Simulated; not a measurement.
# Optical response of SnS2 (Berndtite-2T), part 2 of 2

Wanted: where SnS2 (Berndtite-2T) starts to absorb, how strongly, and its refractive index. The cell comes from an older database entry, whose edges can differ from later determinations, mostly by under a per cent.

DFT, PBE, plane-wave PAW, default files, scalar-relativistic, independent-particle optical response without local fields.

So far. Step 2 (Ground state and bands): There is a gap, 1.42 eV on the path, so no carriers' term is needed. The cell is left with a pressure of 4.3 GPa and forces up to 0.25 eV/Å, as it stands unrelaxed at this level.

The database entry behind the starting cell differs from later determinations by our own check (c about 0.5 % short), so it need not match the best structure at ambient conditions.

## (3) Spectrum

The spectrum is a sum over vertical transitions between filled and empty bands at the fixed density, so many empty bands are needed.

This step: DFT, PBE, plane-wave PAW, default files, scalar-relativistic, independent-particle optical response without local fields.

input.yaml reads:

```yaml
crystal:
  lattice:
    - [3.639, 0.0, 0.0]
    - [-1.8195, 3.1514664444, 0.0]
    - [0.0, 0.0, 5.868]
  atoms:
    - { symbol: Sn, position: [0.0, 0.0, 0.0] }
    - { symbol: S, position: [0.6666666667, 0.3333333333, 0.75] }
    - { symbol: S, position: [0.3333333333, 0.6666666667, 0.25] }
kpoints:
  mp_grid: { grid: [7, 7, 4] }
scf:
  occupations: { method: fixed }
hamiltonian:
  xc: pbe
  pseudopotentials: { kind: paw }
output:
  optics:
    e_range: [0, 22]
    de: 0.05
    sigma: 0.1
    nscf_kmesh: { grid: [12, 12, 6] }
    bands: { spectra_wanted_up_to: 22 }
```

Run with:

```console
> dft run input.yaml --threads 4 --pin off --max-ram 8192MiB --backend cpu --events-out ev --progress --plain --runs-dir out
```

Numbers of over 12 decimals in the logs are rounded to 6 here.

What it wrote:

```text
[...]
Crystal: 3 atoms, lattice volume = 67.295 Å³
Basis set: ecut = 420 eV, 1315 PW (Γ)
Bands: 17, of which v1, the nominal top of the filled ones, is band 13 counted from 1 (12 counted from 0)
Symmetry: 12 space group operations
[...]
k-points: 28 of 196
[...]
SCF iter   1: F=—  HF=-7829.398303 eV  |F-HF|=—  |Δ(HF+E_count)|=         —  Δρ=1.12e-3  dr2=7.08e-4  ethr=1.77e-3  ⟨swp⟩=5.0  Hψ=2237  notcnv=0  defer=52
[...]
SCF iter   9: F=-7829.397729 eV  HF=-7829.397729 eV  |F-HF|=1.82e-12  |Δ(HF+E_count)|=  5.09e-11  Δρ=5.62e-8  dr2=2.50e-12  ethr=1.00e-12  ⟨swp⟩=3.0  Hψ=2115  notcnv=0
SCF 1 converged in 9 iterations: F = -7829.397729 eV  dr2 = 2.50e-12
[...]
NSCF: frozen V_eff on 100 k-points
output.optics: what the bands over the 51 summed would add to eps1, eps2 and the energy-loss function is held between a lower and an upper bound (7 Lanczos steps). eps1, eps2 and their loss function (loss_summed_bands) are given on every row as the summed bands alone make them. Along an axis, on a row where the two bounds hold the loss function to about 1 % of the greater of itself and 0.5 % of |1/eps|, its cell (loss_completed) is given, with the completed eps1 and eps2 that it is formed of (a cell that is left empty reads nan in the table and null in the record). The two bounds hold it so along every axis on all 441 rows up to 22.000 eV. [rest of the remark cut]
SCF converged after 9 iterations
Free energy (F): -7829.397729 eV
[...]
Internal energy: -7829.397729 eV  (E = F + TS)
E sigma→0 (E₀):  -7829.397729 eV
Fermi energy:    6.652985 eV
[...]
--- Band table (eV; the first three rows and the last of 28) ---
  k-point 0: bands = [... 9 lower, 5.9937, 6.2730, 6.2730, 6.6530, 8.6266, 10.3000, 12.0884, 12.0884]
  k-point 1: bands = [... 9 lower, 5.9422, 5.9422, 6.3500, 6.3500, 9.3177, 10.3454, 11.9532, 11.9532]
  k-point 2: bands = [... 9 lower, 5.9054, 5.9054, 6.4127, 6.4127, 9.7838, 10.3835, 11.8265, 11.8265]
  k-point 27: bands = [... 9 lower, 2.7396, 3.4223, 6.1520, 6.3153, 9.6249, 11.9026, 12.2853, 13.6668]
```

It took 19 s on 4 threads of Intel Xeon Platinum 8488C (Sapphire Rapids), shared host; peak memory 1.2 GiB.

This step gave:

| Property | Result |
| --- | --- |
| electronic dielectric constant ε∞, mean over x, y and z (by symmetry where fewer were run) | 8.782 |
| absorption onset, first axis (α over 10⁴ cm⁻¹, or the direct gap if that lies higher) | 1.964 eV |
| main peak of Im epsilon, first axis | 5.531 eV |
| centre of weight of the strongest loss peak in the window | 18.21 eV |
| photocurrent from vertical transitions in a film 500 nm thick on a perfect mirror (two passes), AM1.5G, no front reflection, all carriers collected | 15.07 mA/cm² |
| least direct gap on the mesh | 1.964 eV |
| bands summed | 51 |
| spectra valid up to | 31.58 eV |
| program's estimate of the k-sum error in Im epsilon | 0.13 % |
| electrons in the f-sum | 20.27 |

The Im ε has structure finer than the step of the table below, so its rows give means over 1 eV, whole bins alone (the curve runs from 0 to 22 eV). Peaks (eV: height): E ∥ x or y 4.3: 16.0, 5.5: 16.7, 6.3: 11.1, 8.9: 6.44; E ∥ z 2.5: 7.03, 5.6: 15.8, 6.3: 17.2.

The Im ε by photon energy; means over each step:

```
photon energy (eV)  E ∥ x or y  E ∥ z
                 1           0      0
                 2       0.835   2.68
                 3        4.30   5.50
                 4        12.0   3.58
                 5        14.1   7.78
                 6        11.8   15.3
                 7        6.55   10.1
                 8        3.61   3.84
                 9        4.80   4.75
                10        2.82   3.41
                11        1.88   1.88
                12        1.30   1.41
                13        1.05   1.15
                14       0.844  0.715
                15       0.529  0.453
                16       0.375  0.395
                17       0.318  0.355
                18       0.252  0.291
                19       0.196  0.228
                20       0.152  0.167
                21       0.117  0.107
```

Re ε against photon energy:

```
photon energy (eV)  E ∥ x or y    E ∥ z
               0.0        8.97     8.40
               0.5        9.08     8.51
               1.0        9.41     8.91
               1.5        10.1     9.83
               2.0        11.9     13.6
               2.5        12.9     9.84
               3.0        12.3     6.20
               3.5        14.2     7.06
               4.0        14.3     7.77
               4.5        5.75     9.75
               5.0        5.95     11.9
               5.5        1.45     11.1
               6.0       -3.51     2.91
               6.5       -4.15    -2.36
               7.0       -3.36    -4.88
               7.5       -3.37    -5.19
               8.0       -1.97    -2.52
               8.5     -0.0565   -0.785
               9.0       -2.90    -1.35
               9.5       -2.42    -2.48
              10.0       -2.47    -2.31
              10.5       -2.12    -2.57
              11.0       -1.70    -2.06
              11.5       -1.65    -1.64
              12.0       -1.50    -1.40
              12.5       -1.10    -1.14
              13.0      -0.942    -1.29
              13.5      -0.847    -1.03
              14.0      -0.920   -0.956
              14.5      -0.726   -0.744
              15.0      -0.606   -0.560
              15.5      -0.458   -0.369
              16.0      -0.309   -0.238
              16.5      -0.205   -0.165
              17.0      -0.130   -0.114
              17.5     -0.0489  -0.0344
              18.0    -0.00228   0.0277
              18.5      0.0818   0.0652
              19.0       0.153    0.144
              19.5       0.192    0.175
              20.0       0.247    0.213
              20.5       0.302    0.283
              21.0       0.351    0.348
              21.5       0.395    0.411
              22.0       0.445    0.448
```

The loss function −Im 1/ε at q → 0 by energy loss; read off at these points:

```
energy loss (eV)  E ∥ x or y    E ∥ z
             1.0           0        0
             2.0     0.00524  0.00676
             3.0      0.0294   0.0806
             4.0      0.0350   0.0448
             5.0      0.0566   0.0370
             6.0      0.0907   0.0678
             7.0       0.126   0.0814
             8.0       0.232    0.187
             9.0       0.141    0.183
            10.0       0.201    0.199
            11.0       0.292    0.241
            12.0       0.329    0.357
            13.0       0.526    0.384
            14.0       0.541    0.482
            15.0       0.817    0.869
            16.0        1.58     1.80
            17.0        2.76     2.50
            18.0        3.96     3.39
            18.4        4.56     3.71
            18.6        3.99     3.77
            19.0        3.16     3.14
            20.0        1.78     2.29
            21.0       0.865    0.746
            22.0       0.378    0.477
```

Refractive index n and extinction k against photon energy:

```
photon energy (eV)  n, E ∥ x or y  k, E ∥ x or y  n, E ∥ z  k, E ∥ z
                 0           3.00              0      2.90         0
                 1           3.07              0      2.98         0
                 2           3.45          0.107      3.69     0.170
                 3           3.59          0.738      2.73      1.11
                 4           4.17           1.75      2.84     0.555
                 5           3.35           2.29      3.58     0.987
                 6           1.85           2.64      2.95      2.40
                 7           1.34           2.27      1.75      2.82
                 8          0.904           1.67     0.955      1.85
                 9           1.30           2.14      1.40      1.82
                10          0.783           1.76     0.967      1.80
                11          0.658           1.46     0.575      1.55
                12          0.484           1.32     0.529      1.30
                13          0.494           1.09     0.452      1.22
                14          0.403           1.04     0.309      1.03
                15          0.314          0.839     0.278     0.798
                16          0.300          0.632     0.351     0.601
                17          0.319          0.481     0.365     0.498
                18          0.354          0.357     0.401     0.365
                19          0.449          0.220     0.455     0.251
                20          0.517          0.143     0.492     0.171
                21          0.601         0.0989     0.596    0.0818
                22          0.670         0.0577     0.674    0.0747
```

The reflectivity at normal incidence has structure finer than the step of the table below, so its rows give means over 0.5 eV, whole bins alone (the curve runs from 0 to 22 eV). Peaks (eV: height): E ∥ x or y 4.35: 44.8, 5.85: 53.0, 6.65: 54.0, 12.10: 51.2, 15.25: 48.9; E ∥ z 2.15: 34.8, 7.55: 59.7, 10.80: 55.9, 14.00: 55.3.

The reflectivity at normal incidence by photon energy; means over each step:

```
photon energy (eV)  E ∥ x or y (%)  E ∥ z (%)
               0.5            25.2       24.0
               1.0            25.9       24.8
               1.5            27.3       26.8
               2.0            30.1       32.4
               2.5            32.4       32.6
               3.0            33.3       27.3
               3.5            35.5       24.1
               4.0            43.2       25.0
               4.5            42.7       29.4
               5.0            43.2       34.8
               5.5            49.1       42.5
               6.0            49.4       44.5
               6.5            51.3       51.9
               7.0            50.6       55.2
               7.5            50.1       58.6
               8.0            41.6       46.1
               8.5            29.6       33.3
               9.0            44.8       39.1
               9.5            47.6       45.1
              10.0            49.6       46.4
              10.5            49.9       52.3
              11.0            46.5       53.2
              11.5            47.8       49.2
              12.0            50.3       46.6
              12.5            46.2       42.6
              13.0            42.7       49.5
              13.5            41.2       48.7
              14.0            46.5       53.6
              14.5            48.0       51.1
              15.0            48.3       51.1
              15.5            47.9       45.8
              16.0            43.0       36.8
              16.5            38.1       33.3
              17.0            34.5       30.8
              17.5            29.8       28.0
              18.0            27.8       23.6
              18.5            22.7       21.6
              19.0            16.6       16.7
              19.5            13.8       14.5
              20.0            11.0       12.6
              20.5            8.37       9.30
              21.0            6.57       6.68
              21.5            5.27       4.84
```

From ε follow the optical constants at some laser and lamp lines:

```
wavelength (nm)  n xy   k xy  R (%) xy     1/α xy   n z    k z  R (%) z      1/α z
           1064  3.10  0.000      26.2  over 1 mm  3.02  0.000     25.3  over 1 mm
            800  3.20  0.000      27.4  over 1 mm  3.16  0.000     27.0  over 1 mm
            405  3.54  0.733      33.1      44 nm  2.64  1.032     26.2      31 nm
            365  3.67  0.578      33.7      50 nm  2.68  0.694     23.6      42 nm
            308  4.11  1.802      44.0      14 nm  2.86  0.547     24.8      45 nm
            248  3.35  2.292      44.6     8.6 nm  3.58  0.986     34.8      20 nm
            193  1.98  2.702      51.0     5.7 nm  2.84  2.960     51.7     5.2 nm
```

Rows near the edge hang on the gap, which this functional as a rule makes too small, and phonon-assisted absorption is left out.

A film 1 µm thick would pass 2 % of daylight and look red, dark in transmission (x = 0.685, y = 0.314). A larger true gap would move the edge to shorter wavelengths and change the colour.

At 1064 nm the birefringence n(z) − n(x) is -0.076: the crystal is uniaxial negative at this level.

The f-sum over the summed bands holds 20.3 of the cell's 26 electrons outside the frozen cores, 12 of which lie in bands more than 12 eV below the Fermi level, whose transitions come at higher energies. Up to 22 eV the strength has a mean oscillator energy of 6.0 eV, close to the main peak.

## (4) Static response with local fields

Perturbation theory gives the static response with local fields and the functional's kernel, and it needs no empty bands.

This step: DFT, PBE, plane-wave PAW, default files, scalar-relativistic, static field response by perturbation theory with local fields.

input.yaml, as its differences from that of step 3:

```diff
@@ -16,8 +16,2 @@
   pseudopotentials: { kind: paw }
-output:
-  optics:
-    e_range: [0, 22]
-    de: 0.05
-    sigma: 0.1
-    nscf_kmesh: { grid: [12, 12, 6] }
-    bands: { spectra_wanted_up_to: 22 }
+dielectric: {}
```

What it wrote:

```text
[...]
Crystal: 3 atoms, lattice volume = 67.295 Å³
Basis set: ecut = 420 eV, 1315 PW (Γ), exchange–correlation on 50×50×80 points (8 copies of the dense FFT grid, shifted against one another)
Bands: 17, of which v1, the nominal top of the filled ones, is band 13 counted from 1 (12 counted from 0)
Symmetry: 12 space group operations
k-points: 60 of 196 (irreducible under 2 space group operations, time reversal used)
[...]
SCF iter   1: F=—  HF=-7829.398285 eV  |F-HF|=—  |Δ(HF+E_count)|=         —  Δρ=1.12e-3  dr2=7.10e-4  ethr=1.77e-3  ⟨swp⟩=5.0  Hψ=4795  notcnv=0  defer=113
[...]
SCF iter   9: F=-7829.397679 eV  HF=-7829.397679 eV  |F-HF|=9.09e-13  |Δ(HF+E_count)|=  1.73e-11  Δρ=5.99e-8  dr2=2.87e-12  ethr=1.00e-12  ⟨swp⟩=4.0  Hψ=3617  notcnv=0
SCF 1 converged in 9 iterations: F = -7829.397679 eV  dr2 = 2.87e-12
[...]
DFPT response loops at Γ: preconditioner auto → Resta (q_TF=auto, 2.328 Å⁻¹)  ε∞=6.4 (no band partly filled); β = 1.00, the filter's whole step (`scf.mixing.beta` (0.50) is not read by the response loops at its default; to damp them type it under 1.00, their step now; it binds the ground state too); Broyden in place of MSR1
── the response to a field inside a basis, on 8×8×4 k-points: an SCF that follows is theirs, and a resumed run solves both again ──
Bands: 14, of which v1, the nominal top of the filled ones, is band 13 counted from 1 (12 counted from 0)
k-points: 72 of 256 (irreducible under 4 space group operations)
[...]
Eigensolver: Dense (72 Hₖ)
SCF iter   1: F=—  HF=-7829.396801 eV  |F-HF|=—  |Δ(HF+E_count)|=         —  Δρ=1.05e-4  dr2=4.35e-6  ethr=1.00e-1
[...]
SCF iter   3: F=-7829.396803 eV  HF=-7829.396803 eV  |F-HF|=5.29e-8  |Δ(HF+E_count)|=   7.38e-7  Δρ=1.36e-5  dr2=6.98e-8  ethr=3.13e-9
SCF 1 converged in 3 iterations: F = -7829.396803 eV  dr2 = 6.98e-8
[...]
SCF converged after 9 iterations
Free energy (F): -7829.397679 eV
[...]
Internal energy: -7829.397679 eV  (E = F + TS)
E sigma→0 (E₀):  -7829.397679 eV
Fermi energy:    6.652969 eV
[...]
--- Band table (eV; the first three rows and the last of 60) ---
  k-point 0: bands = [... 9 lower, 5.9937, 6.2731, 6.2731, 6.6530, 8.6266, 10.3000, 12.0884, 12.0884]
  k-point 1: bands = [... 9 lower, 5.9422, 5.9422, 6.3500, 6.3500, 9.3177, 10.3453, 11.9532, 11.9532]
  k-point 2: bands = [... 9 lower, 5.9055, 5.9055, 6.4127, 6.4127, 9.7838, 10.3835, 11.8265, 11.8265]
  k-point 59: bands = [... 9 lower, 3.8030, 4.2000, 5.6031, 6.3564, 9.2203, 11.8226, 12.9527, 13.0715]
--- Dielectric response (ions clamped): 3 representative field directions + reference, inside a basis on a mesh of 256 k-points (Σ response iterations 18) ---
  ε∞ (high-frequency dielectric tensor):
        8.421081     0.000000     0.000000
        0.000000     8.421081    -0.000000
        0.000000     0.000000     6.146002
  Born effective charges Z* (e; rows j = field, columns β = displacement):
    site 0:
         4.89977    0.00000    0.00000
        -0.00000    4.89977   -0.00000
         0.00000   -0.00000    1.85612
    site 1:
        -2.44989   -0.00000   -0.00000
         0.00000   -2.44989    0.00000
        -0.00000    0.00000   -0.92806
    site 2:
        -2.44989   -0.00000   -0.00000
         0.00000   -2.44989    0.00000
        -0.00000    0.00000   -0.92806
  Z* charge neutrality: 1.314e-2 e pre-enforcement
  solved inside a basis spanned on kpoints, on 8×8×4 k-points, its susceptibility summed on 14×14×8: ε∞ is read to err by 4.0e-2, Z* by 5.1e-2 e (field_mesh: kpoints solves on kpoints); Z* is corrected for what the basis lacks
```

It took 20 s on 4 threads; peak memory 0.69 GiB.

Read-outs, printed or worked out from the files:

| Item | Value |
| --- | --- |
| electronic dielectric constant ε∞, mean over x, y and z (by symmetry where fewer were run) | 7.663 |

ε∞ with local fields:

```
8.42 0.00 0.00
0.00 8.42 0.00
0.00 0.00 6.15
```

Diagonal elements. Born, by row:

```
atom  Z*xx (e)  Z*yy (e)  Z*zz (e)
 Sn1       4.9       4.9     1.856
  S2     -2.45     -2.45    -0.928
  S3     -2.45     -2.45    -0.928
```

The principal values of the ε∞ with local fields are 6.15, 8.42 and 8.42.

## (5) What came out

- gap on the path: 1.42 eV
- least direct gap on the path: 1.95 eV
- electronic dielectric constant ε∞, mean over x, y and z (by symmetry where fewer were run) (independent particles): 8.78
- absorption onset, first axis (α over 10⁴ cm⁻¹, or the direct gap if that lies higher): 1.96 eV
- main peak of Im epsilon, first axis: 5.53 eV
- centre of weight of the strongest loss peak in the window, first axis: 18.2 eV
- photocurrent from vertical transitions in a film 500 nm thick on a perfect mirror (two passes), AM1.5G, no front reflection, all carriers collected: 15.1 mA/cm²
- electronic dielectric constant ε∞, mean over x, y and z (by symmetry where fewer were run) (static response with local fields): 7.66

At this level (PBE, independent particles) SnS2 has a mean ε∞ = 8.78 (7.66 with local fields) and n = 3.04 at 1550 nm (E ∥ x); absorption sets in near 2.0 eV, and Im ε peaks at 5.5 eV (E ∥ x). The gap is indirect (1.42 eV), so absorption without phonons can begin only at the direct gap of 1.95 eV. Absorption passes 10⁴ cm⁻¹ from the direct gap on, 1.96 eV, inside the visible range. The strongest loss structure up to 22 eV has its centre of weight at 18.2 eV; a free-electron gas of the 20.3 electrons in the f-sum would put its plasmon at 20.4 eV. Distinct maxima of Im ε, read by a parabola through the highest points, lie at 4.34 eV (16), 5.02 eV (15), 5.53 eV (17) and 6.36 eV (11) for E ∥ x or y. The f-sum over the summed bands holds 20.3 of the cell's 26 electrons outside the frozen cores, 12 of which lie in bands more than 12 eV below the Fermi level, whose transitions come at higher energies. Up to 22 eV the strength has a mean oscillator energy of 6.0 eV, close to the main peak. A film 1 µm thick would pass 2 % of daylight and look red, dark in transmission (x = 0.685, y = 0.314). A larger true gap would move the edge to shorter wavelengths and change the colour. At 1064 nm the birefringence n(z) − n(x) is -0.076: the crystal is uniaxial negative at this level. In the base spectrum excitons and phonon-assisted transitions are missing, and so are local fields; PBE gaps are as a rule too small, which pulls the onset down and ε∞ up. In the base run ε includes the program's bounded estimate of what the bands above those summed add. Spin-orbit coupling is left out although heavy atoms are present.

[Logs are printed without paths, hosts, clocks, repeated set-up lines and the standing remarks that a program may print on its own settings, such as how far it seeks lower states.]

[Hosts, paths, dates, database ids (printed as entryN), source tags and the programs' standing remarks are cut or masked in the printed files.]
